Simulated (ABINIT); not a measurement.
TlBr (Pm-3m), treated twice.

It takes space group Pm-3m (No. 221, cubic). Conventional cell: a = 3.980 Å, b = 3.980 Å, c = 3.980 Å, α = 90.00°, β = 90.00°, γ = 90.00°. Tl has 8 Br at 3.45 Å nearest. Br has 8 Tl at 3.45 Å nearest. Farther neighbours and most contacts between anions are not listed.

```xyz
2
Lattice="3.9800 0.0000 0.0000 0.0000 3.9800 0.0000 0.0000 0.0000 3.9800" Properties=species:S:1:pos:R:3 pbc="T T T"
Tl    0.0000    0.0000    0.0000
Br    1.9900    1.9900    1.9900
```

The cell and positions come from the Crystallography Open Database and are kept as given unless a step says otherwise. Spin-orbit coupling is left out unless a run names it.

The first (ABINIT, G0W0 on PBE, norm-conserving files, 2×2×2 mesh, 44 bands, screening to 87.1 eV, Godby-Needs plasmon pole) moved the gap on the mesh from 1.86 eV to 2.98 eV.

Question: What gap does the second give (ABINIT, QSGW on PBE, norm-conserving files, 2×2×2 mesh, 44 bands, screening to 87.1 eV, Godby-Needs plasmon pole, carried to self-consistency)?

3.31 eV, that is +0.32 eV from the first. Updating levels and orbitals weakens the screening, and without vertex terms the gap overshoots.

The 2×2×2 mesh is coarse for this cell, which bears on the long-range parts of exchange and screening.

Where an edge is built on 6p states of lead, bismuth or thallium, scalar-relativistic gaps usually stand too wide, by a few tenths to over one eV.

Measured cost of this study's runs, whether or not they are used above (ABINIT, PBE, TlBr, 2 atoms, cutoff 34 Ha), all on 4 MPI ranks of Intel Xeon Platinum 8488C (Sapphire Rapids), shared host:

| run | k-mesh | bands | screening cutoff | frequencies | runs | wall time |
| --- | --- | --- | --- | --- | --- | --- |
| SCF | 6×6×6 | – | – | – | 1 | 19 s |
| states at fixed density | 2×2×2 | 48 | – | – | 1 | 7.6 s |
| screening | 2×2×2 | 44 | 3.2 Ha | plasmon pole | 1 | 4.4 s |
| G0W0 self-energy | 2×2×2 | 44 | 3.2 Ha | plasmon pole | 1 | 4 s |
| QSGW self-energy, one cycle | 2×2×2 | 44 | 3.2 Ha | plasmon pole | 7 | 8.2 to 10 s each |
| screening, one cycle | 2×2×2 | 44 | 3.2 Ha | plasmon pole | 12 | 3 to 4.7 s each |

Each time is that of one step. Some steps read the files of earlier runs, which need not all be listed here.

[Paths, hosts, dates, memory and timing lines, banners, echoed tables and standing remarks are left out of the program output.]

[Logs are printed without paths, hosts, clocks, repeated set-up lines and the standing remarks that a program may print on its own settings, such as how far it seeks lower states.]

[Runs of the session that timed out or met a known fault of the program may be left out.]

[Hosts, paths, dates, database ids (printed as entryN), source tags and the programs' standing remarks are cut or masked in the printed files.]

[G0W0 gaps are taken among the corrected bands and points alone; a level outside them can change the order at an edge.]

[Where the unnamed code stands beside ABINIT at settings called matched, ABINIT's density can come from a denser mesh and the files from another edition; pairs whose starting gaps differed by over 0.03 eV were left out, so agreement reads better than it is.]
